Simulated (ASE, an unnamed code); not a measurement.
# A ladder of settings on ThTi2O6 (C2/m) (72 atoms), part 3 of 3

One fixed geometry of ThTi2O6 (C2/m) (72 atoms) is solved on a ladder of settings. A setting counts as converged where the r.m.s. difference of forces stays under 1 % of the r.m.s. force.

unnamed code; Kohn-Sham DFT, PBE, norm-conserving pseudopotentials, plane waves.

The cell: 8 Th, 16 Ti and 48 O. Sampling is at Γ alone, for a cell whose shortest periodic width is 8 Å. The levels lack spin–orbit coupling.

So far. Step 6 (Support functions medium): Forces differ from the reference by 0.26 meV/Å r.m.s., 0.027 % of their size, well within a tolerance of 1 %; the energy by -0.70 meV/atom. It took 6.4 min and 15 cycles; the reference's time can't be set against it, since the two runs asked for unlike analyses. Step 7 (Cutoff 1427 eV): Forces differ from the reference by 0.035 meV/Å r.m.s., 0.0038 % of their size, well within a tolerance of 1 %; the energy by -0.26 meV/atom.

## (10) Distances and neighbours

Bonds and neighbours are counted at the geometry of the runs.

Density 6.08 g/cm³, 12.86 Å³ an atom.

Pair distribution functions g(r), in bins of 0.2 Å:

| r (Å) | total | O-O | O-Ti | O-Th | Ti-Ti | Ti-Th | Th-Th |
| --- | --- | --- | --- | --- | --- | --- | --- |
| 1.70 | 0.18 | 0.00 | 0.61 | 0.00 | 0.00 | 0.00 | 0.00 |
| 1.90 | 2.36 | 0.00 | 7.97 | 0.00 | 0.00 | 0.00 | 0.00 |
| 2.10 | 0.90 | 0.00 | 3.03 | 0.00 | 0.00 | 0.00 | 0.00 |
| 2.30 | 1.37 | 0.23 | 0.48 | 7.60 | 0.00 | 0.00 | 0.00 |
| 2.50 | 0.19 | 0.22 | 0.00 | 0.66 | 0.00 | 0.00 | 0.00 |
| 2.70 | 1.42 | 3.19 | 0.00 | 0.00 | 0.00 | 0.00 | 0.00 |
| 2.90 | 1.60 | 3.10 | 0.00 | 1.54 | 0.00 | 0.00 | 0.00 |
| 3.10 | 0.60 | 0.52 | 0.00 | 0.21 | 6.80 | 0.00 | 0.00 |
| 3.30 | 0.75 | 1.66 | 0.00 | 0.00 | 0.28 | 0.00 | 0.00 |
| 3.50 | 0.59 | 0.82 | 0.00 | 0.00 | 0.00 | 4.53 | 0.00 |
| 3.70 | 0.93 | 0.27 | 1.42 | 0.54 | 0.40 | 5.90 | 0.00 |
| 3.90 | 1.70 | 1.70 | 1.77 | 0.53 | 2.75 | 2.63 | 6.30 |
| 4.10 | 0.61 | 0.08 | 0.98 | 1.82 | 0.00 | 0.36 | 0.00 |
| 4.30 | 0.92 | 0.00 | 3.09 | 0.00 | 0.00 | 0.00 | 0.00 |
| 4.50 | 1.08 | 0.76 | 0.91 | 3.21 | 0.00 | 0.00 | 0.00 |
| 4.70 | 1.40 | 1.50 | 1.42 | 2.10 | 0.00 | 0.00 | 0.00 |
| 4.90 | 1.16 | 1.07 | 1.41 | 1.15 | 1.91 | 0.00 | 0.00 |
| 5.10 | 0.66 | 1.22 | 0.39 | 0.00 | 0.00 | 0.00 | 0.43 |
| 5.30 | 1.39 | 1.59 | 0.33 | 0.80 | 4.72 | 3.12 | 6.19 |
| 5.50 | 1.04 | 1.36 | 0.00 | 1.81 | 0.20 | 3.17 | 0.00 |
| 5.70 | 0.38 | 0.34 | 0.77 | 0.00 | 0.00 | 0.00 | 0.00 |
| 5.90 | 0.77 | 0.74 | 1.04 | 0.91 | 0.00 | 0.00 | 0.00 |
| 6.10 | 1.33 | 1.63 | 0.89 | 2.02 | 0.70 | 0.30 | 0.00 |
| 6.30 | 0.82 | 0.92 | 0.87 | 0.02 | 1.10 | 2.07 | 0.00 |
| 6.50 | 0.87 | 0.61 | 1.54 | 0.04 | 0.40 | 2.19 | 0.27 |
| 6.70 | 1.28 | 1.36 | 0.76 | 1.46 | 1.70 | 2.05 | 3.92 |
| 6.90 | 0.65 | 0.37 | 1.33 | 0.55 | 0.12 | 0.00 | 0.24 |
| 7.10 | 1.46 | 1.03 | 1.70 | 2.23 | 2.10 | 0.90 | 1.63 |

Bonds by pair of elements; cutoffs follow the first minimum of g(r), held within bounds set by covalent radii, and pairs that aren't listed don't count as bonded:

| pair A-B | cutoff (Å) | bonds | mean length (Å) | spread (Å) | shortest (Å) | B about A | A about B |
| --- | --- | --- | --- | --- | --- | --- | --- |
| O-Ti | 2.64 | 96 | 1.97 | 0.132 | 1.78 | 2 | 6 |
| O-Th | 3.18 | 64 | 2.51 | 0.263 | 2.31 | 1.33 | 8 |

How many atoms have how many bonded neighbours:

| element | mean | 3 | 4 | 6 | 8 |
| --- | --- | --- | --- | --- | --- |
| O | 3.33 | 32 | 16 | 0 | 0 |
| Th | 8 | 0 | 0 | 0 | 8 |
| Ti | 6 | 0 | 0 | 16 | 0 |

Bond angles, per cent of each kind in bins of 5°:

| angle (°) | O-Ti-O | O-Th-O | Th-O-Ti | Ti-O-Ti | Th-O-Th |
| --- | --- | --- | --- | --- | --- |
| 55–60 | 0.0 | 14.3 | 0.0 | 0.0 | 0.0 |
| 60–65 | 0.0 | 2.7 | 0.0 | 0.0 | 0.0 |
| 65–70 | 0.0 | 4.5 | 0.0 | 0.0 | 0.0 |
| 70–75 | 1.2 | 7.1 | 0.0 | 0.0 | 0.0 |
| 75–80 | 8.8 | 0.0 | 0.0 | 0.0 | 0.0 |
| 80–85 | 10.8 | 0.0 | 0.0 | 0.0 | 0.0 |
| 85–90 | 14.2 | 13.8 | 0.9 | 0.0 | 0.0 |
| 90–95 | 20.8 | 14.3 | 42.0 | 0.0 | 0.0 |
| 95–100 | 14.2 | 0.4 | 0.0 | 43.8 | 0.0 |
| 100–105 | 10.0 | 0.0 | 0.0 | 26.6 | 0.0 |
| 105–110 | 0.0 | 6.7 | 0.0 | 4.7 | 93.8 |
| 110–115 | 0.0 | 4.9 | 0.9 | 0.0 | 6.2 |
| 115–120 | 0.0 | 3.6 | 41.1 | 0.0 | 0.0 |
| 120–125 | 0.0 | 13.4 | 0.9 | 0.0 | 0.0 |
| 125–130 | 0.0 | 0.0 | 0.0 | 0.0 | 0.0 |
| 130–135 | 0.0 | 0.0 | 0.0 | 0.0 | 0.0 |
| 135–140 | 0.0 | 0.0 | 9.8 | 0.0 | 0.0 |
| 140–145 | 0.0 | 0.0 | 4.5 | 0.0 | 0.0 |
| 145–150 | 0.0 | 0.0 | 0.0 | 0.0 | 0.0 |
| 150–155 | 0.0 | 0.0 | 0.0 | 0.0 | 0.0 |
| 155–160 | 0.8 | 0.0 | 0.0 | 3.1 | 0.0 |
| 160–165 | 12.5 | 0.0 | 0.0 | 21.9 | 0.0 |
| 165–170 | 2.1 | 0.0 | 0.0 | 0.0 | 0.0 |
| 170–175 | 4.6 | 0.0 | 0.0 | 0.0 | 0.0 |
| 175–180 | 0.0 | 14.3 | 0.0 | 0.0 | 0.0 |

Bond angles (no mean is given where the spread exceeds 20°):

| angle | count | mean (°) | spread (°) |
| --- | --- | --- | --- |
| O-Ti-O | 240 | - | - |
| O-Th-O | 224 | - | - |
| Th-O-Ti | 112 | 109 | 16.9 |
| Ti-O-Ti | 64 | - | - |
| Th-O-Th | 16 | 108 | 1 |

Bond length by coordination (bonds to H left out):

| element | coordination | atoms | mean bond length (Å) |
| --- | --- | --- | --- |
| O | 3 | 32 | 2.13 |
| O | 4 | 16 | 2.26 |

For some of the pairs, g(r) has its first main peak near 2.84 Å (O-O), 1.88 Å (O-Ti), 2.36 Å (O-Th), 3.12 Å (Ti-Ti), 3.61 Å (Ti-Th) and 3.83 Å (Th-Th). By these cutoffs 67 % of O atoms have 3, all Th atoms have 8 and all Ti atoms have 6 bonded neighbours.

The surroundings of O8, whose charge lies farthest from its element's mean, nearest first, numbered as they follow in the input and with coordinates relative to it.

| atom | x | y | z | distance (Å) | bonds | Löwdin charge (e) | Fx | Fy | Fz (eV/Å) |
| --- | --- | --- | --- | --- | --- | --- | --- | --- | --- |
| O8 | 0.00 | 0.00 | 0.00 | 0.00 | 4 | -0.71 | 1.69 | 0.42 | -0.47 |
| Ti4 | -0.33 | -1.89 | 0.09 | 1.92 | 6 | 1.34 | -0.54 | -0.39 | -0.39 |
| Ti40 | -0.29 | 1.92 | 0.11 | 1.95 | 6 | 1.34 | -0.65 | 0.38 | -0.41 |
| Ti5 | 1.86 | 0.01 | -1.25 | 2.24 | 6 | 1.33 | 1.17 | -0.18 | 1.16 |
| O16 | 0.36 | -1.90 | 1.80 | 2.64 | 3 | -0.57 | 0.77 | 0.29 | 1.03 |
| O45 | 1.55 | 1.93 | -1.08 | 2.70 | 4 | -0.71 | -1.61 | -0.03 | 0.21 |
| O52 | 0.39 | 1.95 | 1.82 | 2.70 | 3 | -0.56 | 0.69 | -0.43 | 0.72 |
| O9 | 1.61 | -1.88 | -1.09 | 2.70 | 4 | -0.70 | -1.89 | -0.33 | 0.26 |
| O12 | -2.06 | -1.89 | 0.56 | 2.85 | 3 | -0.60 | -1.60 | 0.06 | 1.58 |
| O11 | -1.31 | -1.93 | -1.71 | 2.89 | 3 | -0.61 | 1.04 | 0.15 | -1.08 |
| O47 | -1.30 | 1.95 | -1.71 | 2.90 | 3 | -0.60 | 1.01 | -0.18 | -0.76 |
| O48 | -2.03 | 1.99 | 0.61 | 2.90 | 3 | -0.60 | -1.76 | -0.30 | 1.04 |
| O14 | 2.86 | 0.02 | 0.57 | 2.91 | 3 | -0.60 | -1.09 | 0.12 | 1.26 |
| Th20 | 1.58 | 0.03 | 2.50 | 2.95 | 8 | 1.26 | -0.64 | -0.06 | 0.05 |

The column of bonds counts only the pairs O-Ti within 2.64 Å, O-Th within 3.18 Å; other neighbours, such as metal atoms beside each other in a compound, aren't counted, and periodic images can show an atom twice.

## (11) Summary of results

- free energy per atom: -1185.2472 eV/atom
- density: 6.08 g/cm³
- pressure: 4.211 GPa
- r.m.s. force component: 0.9361 eV/Å
- gap (highest filled to lowest empty level): 3.18 eV
- wall time of the 6 DFT runs: 8.9 min

Tightening the reference moves its forces by 0.0038 % with a cutoff of 1427 eV, within the tolerance. No finished run tests a denser k-mesh on its own, so convergence there is open. Of the other numerical variants, support functions medium (0.027 %) and cutoff 913 eV (0.62 %) stay within 1 % of the reference; cutoff 685 eV (8.8 %) lies over 1 %. The change to dispersion D3(BJ) moves the forces by 5.8 meV/Å r.m.s. (0.62 %). At 72 atoms the run with support functions medium takes roughly 7.6 times the time of plane waves (whose run also made extra analyses, so the like-for-like ratio is larger), in 15 SCF cycles against 14. Differences between support functions and plane waves include what basis error the plane-wave run still has.

Between filled and empty levels lie 3.18 eV at Γ alone; the mesh holds the band edges only if they fold onto it, so the gap at this level can be narrower or closed. Counting bonds as in the table, 67 % of O atoms have 3, all Th atoms have 8 and all Ti atoms have 6 bonded neighbours.

Caveats: The geometry starts from published positions, was displaced at random and isn't relaxed at this level: its force components are 0.94 eV/Å r.m.s. The stress is far from hydrostatic: its diagonal is 1.9, 4.4, 6.4 GPa, compression counted positive. The pressure of 4.2 GPa belongs to a cell and atoms that aren't relaxed at this level.

Measured cost of this study's runs, whether or not they are used above (ThTi2O6, 72 atoms), on shared hosts:

| program | run | level | k-mesh | cutoff | hardware | wall time |
| --- | --- | --- | --- | --- | --- | --- |
| ASE | building the cell | – | – | – | 1 thread of Intel Xeon at 2.80GHz (Skylake/Cascade Lake) | 0.7 s |
| unnamed code | SCF and DOS | PBE | 1×1×1 | 1142.9 eV | 4 threads of Intel Xeon 6975P-C (Granite Rapids) | 50 s |
| unnamed code | SCF | PBE | 1×1×1 | 685 eV | 4 threads of Intel Xeon 6975P-C (Granite Rapids) | 13 s |
| unnamed code | SCF | PBE | 1×1×1 | 913 eV | 4 threads of Intel Xeon 6975P-C (Granite Rapids) | 18 s |
| unnamed code | SCF | PBE+D3(BJ) | 1×1×1 | 1142.9 eV | 4 threads of Intel Xeon 6975P-C (Granite Rapids) | 31 s |
| unnamed code | SCF | PBE, medium-accuracy support functions | 1×1×1 | 1142.9 eV | 4 threads of Intel Xeon 6975P-C (Granite Rapids) | 6.4 min |
| unnamed code | SCF | PBE | 1×1×1 | 1427 eV | 4 threads of Intel Xeon 6975P-C (Granite Rapids) | 35 s |

[Hosts, paths, dates, database ids (printed as entryN), source tags and the programs' standing remarks are cut or masked in the printed files.]
